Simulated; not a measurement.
# B_Si-H in Si (Fd-3m), charge 0, part 2 of 2

One charge state (0) of a complex in Si (Fd-3m), run in a cell of 64 host atoms with 1 B put on a site of the host and 1 H added.

Plane-wave PAW DFT, r2SCAN; relaxation and single points of a defect supercell.

So far. Step 2 (Geometry, r2SCAN): Neighbours of the added atoms: H65: B57 1.31, Si16 1.72, Si23 2.68 Å.

## (3) Single point

Level of this step: plane-wave PAW DFT, r2SCAN; single point of a neutral defect supercell on the structure relaxed with r2SCAN.

Defect states can disperse in a cell of this size, so the energy is taken again at a 2×2×2 shifted mesh, on the relaxed structure. This run also reports how far each state near the gap is spread, and the spin density at the nuclei.

The sampling is now a 2×2×2 shifted mesh.

Contents of q0_M2.point/input.yaml:

```yaml
crystal:
  checkpoint: "../q0_M2.relax_smeared.run"
  host: checkpoint
basis:
  ecutwfc: 500
  xc_grid: 2
hamiltonian:
  xc: r2scan
kpoints:
  mp_grid: { grid: [2, 2, 2], shift: [0.5, 0.5, 0.5] }
magnetization:
  spin_polarized: true
  initial_magnetization: 2
  spin_locking: { lock_magnetization: hard }
scf:
  occupations: { method: fermi_dirac, width: 0.01 }
  max_iter: 100
output:
  forces: true
  eigenvalues: true
  charged_corrections:
    epsilon: 13.23
    static_epsilon: 13.23
    defect_position: [0.5, 0.5, 0.5]
  eigenstates: { localisation: true }
  populations: true
  efg: {}
  band_densities: [{ bands: [v1, v1] }, { bands: [c1, c1] }]
  write_density: true
  write_potential: true
  volumetric_format: npy
checkpoint:
  read: "../q0_M2.relax_smeared.run"
  write: "../q0_M2.point.run"
  compress: false
  write_wavefunctions: false
  write_every: 100000
```

Started as:

```console
dft run input.yaml --threads 4 --pin off --max-ram 8478MiB --backend cpu --events-out ev --progress --plain --runs-dir out
```

Numbers of over 12 decimals in the logs are rounded to 6 here.

The program printed:

```text
[...]
crystal.checkpoint: the structure is that of <dir>, a `relax` run, at its step 12: its result, under r2scan at a charge of 0 e; 65 atoms read, 0 with a starting moment; crystal.structure_sha256 for this input is
[...]
Crystal: 65 atoms, lattice volume = 1290.932 Å³
Basis set: ecut = 500 eV, 32795 PW (Γ), exchange–correlation on 160×160×160 points (8 copies of the dense FFT grid, shifted against one another)
Bands: 194, of which v1, the nominal top of the filled ones, is band 128 counted from 1 (127 counted from 0)
Symmetry: 1 space group operations
[...]
k-points: 4 of 8 (time reversal used)
[...]
Stability of the state it starts from, as read at its close in the collinear treatment: not read, because the mixer in use, unlike msr1, does not test its closes by its own steps (another_mixer); its run was given moments
Starting moments: Σ|m| = 2 μB on 65 of 65 sites; this step starts from the density that it was given
[...]
SCF iter  13: F=-40431.269856 eV  HF=-40431.269856 eV  |F-HF|=1.38e-10  |Δ(HF+E_count)|=  6.69e-10  Δρ=1.23e-7 (↑1.22e-7 ↓1.23e-7)  dr2=8.83e-10  dr2_τ=2.27e-12  dr2_m=3.74e-11  M=2.000 μB ∫|m|=2.063 μB  ethr=2.12e-12  ⟨swp⟩=7.5  Hψ=7295  notcnv=0
SCF 1 converged in 13 iterations: F = -40431.269856 eV  dr2 = 8.83e-10
[...]
this state was not tested for a lower state beside it, because the mixer in use, unlike msr1, does not test its closes by its own steps (another_mixer; see scf.mixing.algorithm and scf.lower_state_search)
SCF converged after 13 iterations
Magnetization: 2.0000 μB (129.0000 up, 127.0000 down)
Absolute magnetization: 2.0649 μB (∫|ρ↑−ρ↓|, with the PAW one-centre terms)
[...]
Per-site moments (μB) at R_I (Å): [(0.010407, 0.969997), (0.00967459, 0.971419), (0.00976129, 0.971720), [... 62 left out ...]
Free energy (F): -40431.269856 eV
[...]
Internal energy: -40431.265073 eV  (E = F + TS)
E sigma→0 (E₀):  -40431.267464 eV
Entropy (-TS):   -0.004784 eV (-0.074 meV/atom)
Fermi energy:    6.301792 (↑ 6.996390, ↓ 5.689180) eV
[...]
--- Forces (eV/Å), atoms counted from 1 ---
  atom   1  Si     0.05899616    -0.05193840    -0.05883609
  atom   2  Si     0.05714851    -0.06729312    -0.03605526
  [... 13 atoms left out ...]
  atom  16  Si    -0.01009006     0.07358863     0.00943817
  [... 2 atoms left out ...]
  atom  19  Si     0.04184598    -0.02058483    -0.06014875
  [... 3 atoms left out ...]
  atom  23  Si    -0.06670324     0.03315160     0.09445337
  [... 10 atoms left out ...]
  atom  34  Si     0.09363713    -0.07456904    -0.04742068
  [... 3 atoms left out ...]
  atom  38  Si    -0.08948670     0.07285887     0.08931657
  [... 5 atoms left out ...]
  atom  44  Si     0.04757167    -0.07448124    -0.09338813
  [... 12 atoms left out ...]
  atom  57  B      0.05163360    -0.09476284    -0.05193775
  [... 1 atom left out ...]
  atom  59  Si     0.06021855    -0.02059485    -0.04179520
  [... 1 atom left out ...]
  atom  61  Si    -0.09452314     0.03321864     0.06624527
  [... 3 atoms left out ...]
  atom  65  H      0.01278276     0.01618324    -0.01101978
  max |Σ_I F_I| component: 2.73e-3 eV/Å
--- PAW observables at the nuclei: V_zz in 10²¹ V/m², potentials from the cell's mean, atoms counted from 1 ---
  [... 30 lines on atoms farther from the defect left out ...]
  atom  16  Si V_zz =    +5.428071   η = 0.0550   by run symmetry: allowed
            electrostatic potential = -1357.587162 V   contact ρ = 12790.706813 e/Å³   contact ρ_s (e/Å³): all electrons +1.093226, valence +1.004877
  [... 4 lines on atoms farther from the defect left out ...]
  atom  19  Si V_zz =    -0.659890   η = 0.5004   by run symmetry: allowed
[...]
atom  23  Si V_zz =    -2.873851   η = 0.5635   by run symmetry: allowed
[...]
atom  34  Si V_zz =    +0.783911   η = 0.5647   by run symmetry: allowed
[...]
atom  38  Si V_zz =    -2.336025   η = 0.5595   by run symmetry: allowed
[...]
atom  44  Si V_zz =    +0.783639   η = 0.5661   by run symmetry: allowed
[...]
atom  57  B  V_zz =    +0.889087   η = 0.1453   by run symmetry: allowed
[...]
atom  59  Si V_zz =    -0.659696   η = 0.5016   by run symmetry: allowed
[...]
atom  61  Si V_zz =    -2.874219   η = 0.5627   by run symmetry: allowed
[...]
atom  65  H  V_zz =    +1.947795   η = 0.0005   by run symmetry: allowed
[...]
--- Band table (eV; the first three rows and the last of 8) ---
[...]
[... further k-points left out ...]
--- Löwdin populations: 65 sites ---
  site symbol       q [e]    m [muB]
     0     Si      3.9614     0.0223
     1     Si      3.9566     0.0196
  [... 13 atoms left out ...]
    15     Si      3.8506     0.3416
  [... 2 atoms left out ...]
    18     Si      3.9640     0.0229
  [... 3 atoms left out ...]
    22     Si      3.7842     0.0170
  [... 10 atoms left out ...]
    33     Si      3.9640     0.0201
  [... 3 atoms left out ...]
    37     Si      3.7903     0.0150
  [... 5 atoms left out ...]
    43     Si      3.9640     0.0201
  [... 12 atoms left out ...]
    56      B      3.6647     0.1626
  [... 1 atom left out ...]
    58     Si      3.9640     0.0229
  [... 1 atom left out ...]
    60     Si      3.7843     0.0170
  [... 3 atoms left out ...]
    64      H      0.9872    -0.0166
  spilling = 0.010148 (of n_electrons = 256.000000)
--- Band densities, each state counted as filled ---
  window                                       electrons  max residual (eV)  cut levels
  bands: [v1, v1]                    1.000000 + 1.000000             3.1e-5           0
  bands: [c1, c1]                    1.000000 + 1.000000             3.5e-4           0
```

Wall time 2.2 min (4 threads of Intel Xeon 6975P-C (Granite Rapids), shared host); peak memory 6.8 GiB; 8.5 min of CPU time.

The column dr2 measures how far the density is from self-consistency, as an energy; F and HF (Harris–Foulkes) agree once it is small.

Under r2SCAN at a 2×2×2 shifted mesh the largest force component on this structure is 0.11 eV/Å, so it isn't at rest in these settings.

From eigenstates.tsv, first k-point; energies on the run's zero. The participation number counts the atoms that a state is spread over, of 65; bands count from 0.

| spin | band | energy (eV) | occupation | participation | largest share on | share |
| --- | --- | --- | --- | --- | --- | --- |
| down | 121 | 4.831 | 1.00 | 60.8 | Si13 | 0.02 |
| down | 122 | 4.920 | 1.00 | 62.0 | Si2 | 0.02 |
| down | 123 | 5.154 | 1.00 | 57.8 | Si1 | 0.03 |
| down | 124 | 5.226 | 1.00 | 56.0 | Si50 | 0.03 |
| down | 125 | 5.249 | 1.00 | 56.5 | Si58 | 0.03 |
| down | 126 | 5.659 | 0.95 | 63.3 | Si8 | 0.02 |
| down | 127 | 5.774 | 0.00 | 63.1 | Si58 | 0.02 |
| down | 128 | 7.043 | 0.00 | 46.1 | Si16 | 0.08 |
| down | 129 | 7.137 | 0.00 | 64.0 | Si9 | 0.02 |
| down | 130 | 7.172 | 0.00 | 62.4 | Si39 | 0.02 |
| down | 131 | 7.453 | 0.00 | 55.7 | Si16 | 0.05 |
| up | 123 | 5.126 | 1.00 | 55.8 | Si1 | 0.03 |
| up | 124 | 5.176 | 1.00 | 57.3 | Si18 | 0.03 |
| up | 125 | 5.196 | 1.00 | 55.3 | Si58 | 0.03 |
| up | 126 | 5.633 | 1.00 | 63.5 | Si8 | 0.02 |
| up | 127 | 5.708 | 1.00 | 63.1 | Si58 | 0.02 |
| up | 128 | 6.760 | 1.00 | 18.7 | Si16 | 0.18 |
| up | 129 | 7.110 | 0.00 | 64.0 | Si27 | 0.02 |
| up | 130 | 7.148 | 0.00 | 62.5 | Si39 | 0.02 |
| up | 131 | 7.334 | 0.00 | 57.9 | Si16 | 0.04 |
| up | 132 | 7.588 | 0.00 | 63.4 | Si49 | 0.02 |
| up | 133 | 7.609 | 0.00 | 62.6 | Si49 | 0.02 |

Löwdin populations of the atoms near the centre, and their excess over far atoms of the same element, which can also hold differences between inequivalent host sites (the log counts sites from 0):

| atom | distance from the centre (Å) | electrons | excess |
| --- | --- | --- | --- |
| B57 | 0.32 | 3.665 | - |
| H65 | 0.99 | 0.987 | - |
| Si23 | 2.15 | 3.784 | -0.174 |
| Si61 | 2.15 | 3.784 | -0.174 |
| Si38 | 2.16 | 3.790 | -0.168 |
| Si16 | 2.71 | 3.851 | -0.107 |
| Si34 | 3.77 | 3.964 | 0.006 |
| Si44 | 3.77 | 3.964 | 0.006 |

The largest moments in the atoms' spheres: Si16 0.04, B57 0.03, Si33 0.02, Si9 0.02, Si17 0.02, Si24 0.01 μB.

Contact couplings A = (2/3) μ0 ge μB gN μN ρs / (2S h), for each element's most abundant magnetic isotope:

| atom | isotope | distance from the centre (Å) | contact spin density (e/Å³) | A (MHz) |
| --- | --- | --- | --- | --- |
| Si16 | 29Si | 2.71 | 1.09 | -72.0 |
| B57 | 11B | 0.32 | 0.398 | 42.3 |
| Si33 | 29Si | 7.67 | 0.377 | -24.8 |
| Si9 | 29Si | 7.67 | 0.377 | -24.8 |
| Si17 | 29Si | 7.66 | 0.373 | -24.6 |
| Si24 | 29Si | 5.90 | 0.188 | -12.4 |
| Si64 | 29Si | 5.90 | 0.188 | -12.4 |
| Si40 | 29Si | 5.91 | 0.186 | -12.2 |
| H65 | 1H | 0.99 | -0.0365 | -12.1 |
| Si15 | 29Si | 5.97 | 0.169 | -11.2 |

Spin density in the ac plane at fractional y = 0.500, through the centre, with atoms of Si and B within 0.45 Å of it.

Ten even steps from '0' (-0.26 × 1e-2 e/Å³) to '9' (9.11 × 1e-2 e/Å³), each cell a mean:
```
0000000000000000000000000000000
0000000000000000000000000000000
0000000000000000000000000000000
0000011000000000000000000000000
0000011000000000000000000000000
0000000000000000000000000000000
0000000000000000000000000000000
0000000000110000000000000000000
0000000000110000000000000000000
0000000000000001100000000000000
0000000000000035410000000000000
0000000000000279620000000000000
0000000000000245211000000000000
0000000000000011111100000000000
0000000000000000011100000000000
0000000000000000000000000000000
0000000000000000000000000000000
0000000000000000000000000000000
0000000000000000000000000000000
0000000000000000000000000000000
0000000000000000000000000000000
0000000000000000000000000000000
0000000000000000000000000000000
0000000000000000000000000000000
```
Columns run along a (10.9 Å), rows up along c (10.9 Å). Atoms in or near the plane, at fractional coordinates: Si at (0.00, 0.00), Si at (0.26, 0.25), Si at (0.00, 0.50), Si at (0.25, 0.75), Si at (0.50, 0.00), Si at (0.75, 0.25), B at (0.52, 0.48), Si at (0.75, 0.74).

Electrostatic potential energy in the ac plane at fractional y = 0.500, through the centre, with atoms of Si and B within 0.45 Å of it. With pseudopotentials it is smooth inside the atoms' cores, unlike the true potential.

Ten even steps from '0' (-50 eV) to '9' (10 eV), each cell a mean:
```
0279999999999620048999999999841
6789999999999875689999999999986
9999999999999999999999999999999
9999998888999999999999888999999
9999984225899999999997435799999
9999961002799999999984001589999
9999973004899999999985001589999
9999987668999999999998556899999
9999999999999999999999999999999
8899999999999999999999999999998
2479999999999988789999999999863
0158999999999973148999999999730
0269999999999961038999999999841
5789999999999986679999999999986
9999999999999999999999999999999
9999998878999999999999888999999
9999986224799999999987324799999
9999973001689999999984000489999
9999984103799999999985101589999
9999998667899999999998656899999
9999999999999999999999999999999
8899999999999988889999999999988
2479999999999852368999999999863
0168999999998610038999999999730
```
Columns run along a (10.9 Å; values clipped at the 3rd and 97th percentile), rows up along c (10.9 Å). Atoms in or near the plane, at fractional coordinates: Si at (0.00, 0.00), Si at (0.26, 0.25), Si at (0.00, 0.50), Si at (0.25, 0.75), Si at (0.50, 0.00), Si at (0.75, 0.25), B at (0.52, 0.48), Si at (0.75, 0.74).

Valence density in the ac plane at fractional y = 0.500, through the centre, with atoms of Si and B within 0.45 Å of it. It is the smooth field of the valence electrons, not physical close to the nuclei.

Ten even steps from '0' (0.02 e/Å³) to '9' (0.68 e/Å³), each cell a mean:
```
2453100000013542354210000012453
5543110000113455553210000012355
2222222111122233322221111112222
0111234444321111111233333322111
0001355445421000001235545532100
0001353114421000000245213531000
0001354235421000000245313531000
0001245544321000001235555432100
1112222222111000011233333222211
4432211100001233222221111112334
4553100000002577654210000012454
1353100000002599886310000012442
2453100000002488897310000012453
5543110000112357886321000012355
2222222112222233444322211122222
1111234444332111112234444332111
0001245445531100001246545532100
0001244103531000000245202542000
0001245324531000000245323532000
0001234555421100001234555432100
1112222222222111111222222222211
4432211001122344433211111112344
4553100000013554454210000012454
1353100000013531144210000012441
```
Columns run along a (10.9 Å), rows up along c (10.9 Å). Atoms in or near the plane, at fractional coordinates: Si at (0.00, 0.00), Si at (0.26, 0.25), Si at (0.00, 0.50), Si at (0.25, 0.75), Si at (0.50, 0.00), Si at (0.75, 0.25), B at (0.52, 0.48), Si at (0.75, 0.74).

From the caveats of place-levels on the r2SCAN run of this state at a 2×2×2 shifted mesh, each cut to its opening words:

- charge 0 (2 μB): its moments are held at its close (magnetization.spin_locking), by a field of 0.613 eV a Bohr magneton, and its energy and levels are of the state that this [...]
- charge 0 (2 μB): flagged: stability check not made

## (4) Results

| Item | Value |
| --- | --- |
| charge | 0 |
| total moment | 2.00 μB, locked in the input |
| energy over the lowest state of this charge, uncorrected | 1.17 eV |
| energy gained in the first finished relaxation of this state as set up | 4.13 eV, from the start as set up |
| largest displacement from the places given at the start | 0.35 Å |
| atoms nearest to the centre | B 0.32, H 0.99, Si 2.15, Si 2.15, Si 2.16, Si 2.71 Å |
| states at the filling edge | filled in part |

**Reading.** At charge 0 the cell relaxes by 4.13 eV from its start (a figure that depends in part on that start) in its first finished relaxation; after the last one (r2SCAN) atoms stand up to 0.35 Å from the places given at the start. place-levels (r2SCAN) holds charge 0 at 0 μB (lowest) and 2 μB (1.17 eV over the lowest). Another run of this charge, with another spin or start, lies 1.17 eV lower under r2SCAN at a 2×2×2 shifted mesh, so this is not the ground state. The energy fell by 4.134 eV from the randomly displaced start; against the sites as typed, Si16 ends farthest off, by 0.35 Å, once the mean shift is taken out. Under r2SCAN at a 2×2×2 shifted mesh, some levels at the filling edge are filled in part, under a smearing of 0.01 eV. Under r2SCAN the spin or a carrier reads as spread out; as far as it is, those hyperfine couplings shrink as the cell grows and aren't those of a centre alone. Keep in mind: r2SCAN makes the gap too small and tends to spread out bound carriers; force components of up to 0.11 eV/Å remain in a run at the final settings.

[Logs are printed without paths, hosts, clocks, repeated set-up lines and the standing remarks that a program may print on its own settings, such as how far it seeks lower states.]

[Hosts, paths, dates, database ids (printed as entryN), source tags and the programs' standing remarks are cut or masked in the printed files.]

[A defect's name tells the site on which it was built; relaxed atoms can leave that site.]

[For some hosts the program warned that the k-mesh of the response run may be too coarse for force constants and the static dielectric constant; such warnings are not shown here.]
